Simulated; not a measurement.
# The substitutional impurity Y_Sc in MgSc2S4 (Fd-3m) at charge −1, part 3 of 3

Aim: the structure, spin and electronic states of Y_Sc in MgSc2S4 (Fd-3m) with charge −1. The model is a cell of 56 host atoms with 1 Sc taken out and 1 Y put in.

Plane-wave PAW DFT, PBEsol; relaxation and single points of a defect supercell at fixed charge in a uniform background.

So far. Step 3 (Single point): Under PBEsol at the first k-point of a 2×2×2 shifted mesh, the highest filled state is spin up, spread over 38 of 56 atoms, and the lowest empty one, 0.07 eV above it, is spin down, spread over 38 of 56 atoms.

## (4) A variation

Level of this step: plane-wave DFT, PBEsol; single point of a charged defect supercell on the structure relaxed with PBEsol, settings changed.

A result that moves with a numerical setting isn't converged in it, so settings are changed against the first run's last step.

File qm1_M1.try0/input.yaml:

```yaml
crystal:
  lattice:
    - [10.58071308, 0.0, 0.0]
    - [0.0, 10.58071308, 0.0]
    - [0.0, 0.0, 10.58071308]
  atoms:
    - { symbol: Mg, position: [0.00192122, -0.00167846, -0.00138885] }
    - { symbol: Mg, position: [0.00125908, 0.50072482, 0.50093459] }
    - { symbol: Mg, position: [0.49940331, -0.0011149, 0.50088277] }
    - { symbol: Mg, position: [0.49939158, 0.50072045, -0.00078157] }
    - { symbol: Mg, position: [0.2494474, 0.24852285, 0.24876907] }
    - { symbol: Mg, position: [0.24883748, 0.75087343, 0.75113615] }
    - { symbol: Mg, position: [0.75131657, 0.24850816, 0.75052441] }
    - { symbol: Mg, position: [0.7513495, 0.75031438, 0.24872565] }
    - { symbol: Sc, position: [0.12536879, 0.12447054, 0.62498048] }
    - { symbol: Sc, position: [0.12536132, 0.6246949, 0.1247285] }
    - { symbol: Sc, position: [0.62706827, 0.12133451, 0.12157527] }
    - { symbol: Sc, position: [0.62360512, 0.62792872, 0.62813269] }
    - { symbol: Sc, position: [0.37255052, 0.37629641, 0.62794693] }
    - { symbol: Sc, position: [0.37508643, 0.87463546, 0.12462349] }
    - { symbol: Sc, position: [0.87816014, 0.37282882, 0.12171686] }
    - { symbol: Sc, position: [0.87555271, 0.87461869, 0.62510749] }
    - { symbol: Sc, position: [0.37514297, 0.124363, 0.8748153] }
    - { symbol: Sc, position: [0.37254558, 0.62769122, 0.37662675] }
    - { symbol: Sc, position: [0.87820416, 0.12144756, 0.37311816] }
    - { symbol: Sc, position: [0.87555181, 0.62476255, 0.87482887] }
    - { symbol: Sc, position: [0.12539769, 0.37461892, 0.8747929] }
    - { symbol: Sc, position: [0.12538904, 0.87457011, 0.37492999] }
    - { symbol: "Y", position: [0.62546009, 0.37459509, 0.37496205] }
    - { symbol: Sc, position: [0.62539283, 0.87462583, 0.87486324] }
    - { symbol: S, position: [0.38427869, 0.11667155, 0.11685614] }
    - { symbol: S, position: [0.38132157, 0.61838498, 0.61872632] }
    - { symbol: S, position: [0.88293717, 0.11671742, 0.61569126] }
    - { symbol: S, position: [0.88292519, 0.61536125, 0.11689549] }
    - { symbol: S, position: [0.3665233, 0.36656557, 0.86892488] }
    - { symbol: S, position: [0.36647633, 0.86868874, 0.36683351] }
    - { symbol: S, position: [0.87852106, 0.36357164, 0.36384839] }
    - { symbol: S, position: [0.86805579, 0.86662882, 0.86691684] }
    - { symbol: S, position: [0.36779376, 0.1337543, 0.63271481] }
    - { symbol: S, position: [0.36776389, 0.6325188, 0.13408759] }
    - { symbol: S, position: [0.86933051, 0.13076094, 0.1310065] }
    - { symbol: S, position: [0.86639872, 0.63256515, 0.63280016] }
    - { symbol: S, position: [0.11897625, 0.11548895, 0.38286374] }
    - { symbol: S, position: [0.11719424, 0.61680964, 0.88286376] }
    - { symbol: S, position: [0.61711247, 0.11548178, 0.88069099] }
    - { symbol: S, position: [0.61442283, 0.62755006, 0.38608306] }
    - { symbol: S, position: [0.3723659, 0.38553325, 0.38584035] }
    - { symbol: S, position: [0.38273539, 0.88255285, 0.88277135] }
    - { symbol: S, position: [0.88429844, 0.38257626, 0.88069664] }
    - { symbol: S, position: [0.88428329, 0.88047986, 0.3829046] }
    - { symbol: S, position: [0.1317923, 0.36659024, 0.63387495] }
    - { symbol: S, position: [0.13347752, 0.86655137, 0.13268976] }
    - { symbol: S, position: [0.63627152, 0.36342827, 0.1220729] }
    - { symbol: S, position: [0.63360321, 0.86879092, 0.63403103] }
    - { symbol: S, position: [0.13353645, 0.13238117, 0.86680344] }
    - { symbol: S, position: [0.13179365, 0.63367816, 0.36687276] }
    - { symbol: S, position: [0.63635488, 0.12167637, 0.36366199] }
    - { symbol: S, position: [0.6336118, 0.63376431, 0.86902531] }
    - { symbol: S, position: [0.11896558, 0.38255568, 0.11568301] }
    - { symbol: S, position: [0.11716675, 0.8826519, 0.6171523] }
    - { symbol: S, position: [0.61440343, 0.38582506, 0.62776759] }
    - { symbol: S, position: [0.61706555, 0.88046079, 0.11568683] }
  host:
    repeats: [1, 1, 1]
    atoms:
      - { symbol: Mg, position: [0.0, 0.0, 0.0] }
      - { symbol: Mg, position: [0.0, 0.5, 0.5] }
      # ... 54 more atoms of the perfect host
total_charge: -1
basis:
  ecutwfc: "44.1 Ry"
  xc_grid: 2
hamiltonian:
  xc: pbesol
kpoints:
  mp_grid: { grid: [1, 1, 1], shift: [0.25, 0.25, 0.25] }
magnetization:
  spin_polarized: true
  initial_magnetization: 1
  spin_locking: { lock_magnetization: hard }
scf:
  occupations: { method: fixed }
  max_iter: 80
output:
  forces: true
  eigenvalues: true
  charged_corrections:
    epsilon: 6.61
    static_epsilon: 15.67
    defect_position: [0.625, 0.375, 0.375]
```

Run with:

```
> dft run input.yaml --threads 4 --pin off --max-ram 7536MiB --backend cpu --events-out ev --progress --plain --runs-dir out
```

Numbers of over 12 decimals in the logs are rounded to 6 here.

The program printed:

```text
[...]
Crystal: 56 atoms, lattice volume = 1184.527 Å³
Basis set: ecut = 600.011067 eV, 39607 PW (Γ), exchange–correlation on 180×180×180 points (8 copies of the dense FFT grid, shifted against one another)
Bands: 281, of which v1, the nominal top of the filled ones, is band 225 counted from 1 (224 counted from 0)
Symmetry: 1 space group operations
[...]
k-points: 1
[...]
Starting moments: Σ|m| = 1 μB on 56 of 56 sites
[...]
SCF iter   1: F=—  HF=-79180.245357 eV  |F-HF|=—  |Δ(HF+E_count)|=         —  Δρ=1.78e-2 (↑1.75e-2 ↓1.78e-2)  dr2=3.44e1  dr2_m=1.31e-2  M=1.000 μB ∫|m|=1.004 μB  β_m=0.30  ethr=3.10e-3  ⟨swp⟩=4.0  Hψ=1852  notcnv=0  defer=102
[...]
SCF iter  11: F=-79173.265753 eV  HF=-79173.265753 eV  |F-HF|=1.34e-8  |Δ(HF+E_count)|=   2.51e-7  Δρ=8.28e-7 (↑8.28e-7 ↓7.83e-7)  dr2=4.17e-8  dr2_m=5.60e-11  M=1.000 μB ∫|m|=1.085 μB  ethr=2.23e-11  ⟨swp⟩=13.5  Hψ=2718  notcnv=0
SCF 1 converged in 11 iterations: F = -79173.265753 eV  dr2 = 4.17e-8
[...]
SCF converged after 11 iterations
[...]
Magnetization: 1.0000 μB (225.0000 up, 224.0000 down)
Absolute magnetization: 1.0860 μB (∫|ρ↑−ρ↓|, with the PAW one-centre terms)
[...]
Per-site moments (μB) at R_I (Å): [(0.00819087, 1.001055), (0.00732591, 1.001644), (0.00725413, 1.000898), [... 53 left out ...]
Free energy (F): -79173.265753 eV
[...]
Internal energy: -79173.265753 eV  (E = F + TS)
E sigma→0 (E₀):  -79173.265753 eV
Fermi energy:    7.839401 (↑ 7.839401, ↓ 5.875588) eV
[...]
--- Forces (eV/Å), atoms counted from 1 ---
  atom   1  Mg    -0.00199206     0.00125844    -0.00171079
  atom   2  Mg     0.00115379     0.00019441     0.00256242
  [... 9 atoms left out ...]
  atom  12  Sc     0.00014711    -0.00087302     0.00168236
  atom  13  Sc    -0.00229629    -0.00098243     0.00167086
  [... 4 atoms left out ...]
  atom  18  Sc    -0.00034889     0.00009290    -0.00084119
  [... 4 atoms left out ...]
  atom  23  Y     -0.00151283     0.00124349    -0.00323110
  [... 7 atoms left out ...]
  atom  31  S      0.00397785     0.00137162     0.00022649
  [... 8 atoms left out ...]
  atom  40  S      0.00311827    -0.00454125    -0.00195565
  atom  41  S     -0.00482262     0.00165001    -0.00166651
  [... 5 atoms left out ...]
  atom  47  S     -0.00109205     0.00014391    -0.00142993
  [... 3 atoms left out ...]
  atom  51  S     -0.00362729     0.00374569     0.00003552
  [... 3 atoms left out ...]
  atom  55  S      0.00448152    -0.00001411     0.00068463
  [... 1 atom left out ...]
  max |Σ_I F_I| component: 2.97e-7 eV/Å
[...]
E_corr1          = +0.292086  (monopole, q²α_M/2εL)
[...]
--- Band table (eV) ---
[...]
```

It took 83 s on 4 threads of Arm Neoverse V1, shared host; peak memory 5.4 GiB.

The change under test: basis.ecutwfc = "44.1 Ry" (was 420). Keys that steer the run, such as step limits, occupations and the start, can differ too, as the input shows.

The energy moves by -0.018 eV against the sound run on this structure.

From the caveats of place-levels on the PBEsol run of this state at a 2×2×2 shifted mesh, each cut to its opening words:

- charge −1 (1 μB): it parts from the run at its places by a charge that spreads by about 4.3 Å along one vector (1.8 Å or more is wide), by its potential at epsilon 6.61, taken [...]
- charge −1 (1 μB): a band-filling correction moves a carrier to the host's band edge, which changes its energy by -0.403 eV

## (5) What came out

```json
{
  "charge": "−1",
  "total moment": "1.00 μB, locked in the input",
  "energy gained in the first finished relaxation of this state as set up": "0.96 eV, from the randomly displaced start",
  "largest displacement from the ideal sites": "0.13 Å",
  "neighbours of Y23": "S 2.68, S 2.68, S 2.68, S 2.68, S 2.68, S 2.68 Å",
  "move of Y23 off its site": "0.00 Å",
  "highest filled state at the first k-point": "spin up, spread over 38 of 56 atoms",
  "lowest empty state at the first k-point": "0.07 eV above it, spin down, spread over 38 of 56 atoms"
}
```

In words: At charge −1 the cell relaxes by 0.96 eV from its start (a figure that depends in part on that start) in its first finished relaxation; after the last one (PBEsol) atoms stand up to 0.13 Å from the ideal sites; at the first k-point the highest filled state is spread over 38 of 56 atoms and the lowest empty one lies 0.07 eV above it. place-levels (PBEsol) holds charge −1 at 1 μB, and puts (0/−1) at 1.47 eV (with band filling) above the valence top, with a gap of 1.46 eV. The energy fell by 0.957 eV from the randomly displaced start; against the sites as typed, S31 ends farthest off, by 0.13 Å, once the mean shift is taken out. Against a neutral run at the same places, place-levels reads the difference in charge as wide (4.29 Å where it is widest against the cell, wide from 1.83 Å); the carrier so read can be that of either run. Under PBEsol at a 2×2×2 shifted mesh, the place-levels run that reads this state adds a band-filling term of -0.40 eV, which it does where it finds carriers beyond a band edge of the host. Under PBEsol the spin or a carrier reads as spread out; as far as it is, those hyperfine couplings shrink as the cell grows and aren't those of a centre alone. Limits: PBEsol makes the gap too small and tends to spread out bound carriers.

[Logs are printed without paths, hosts, clocks, repeated set-up lines and the standing remarks that a program may print on its own settings, such as how far it seeks lower states.]

[Hosts, paths, dates, database ids (printed as entryN), source tags and the programs' standing remarks are cut or masked in the printed files.]

[A defect's name tells the site on which it was built; relaxed atoms can leave that site.]

[For some hosts the program warned that the k-mesh of the response run may be too coarse for force constants and the static dielectric constant; such warnings are not shown here.]
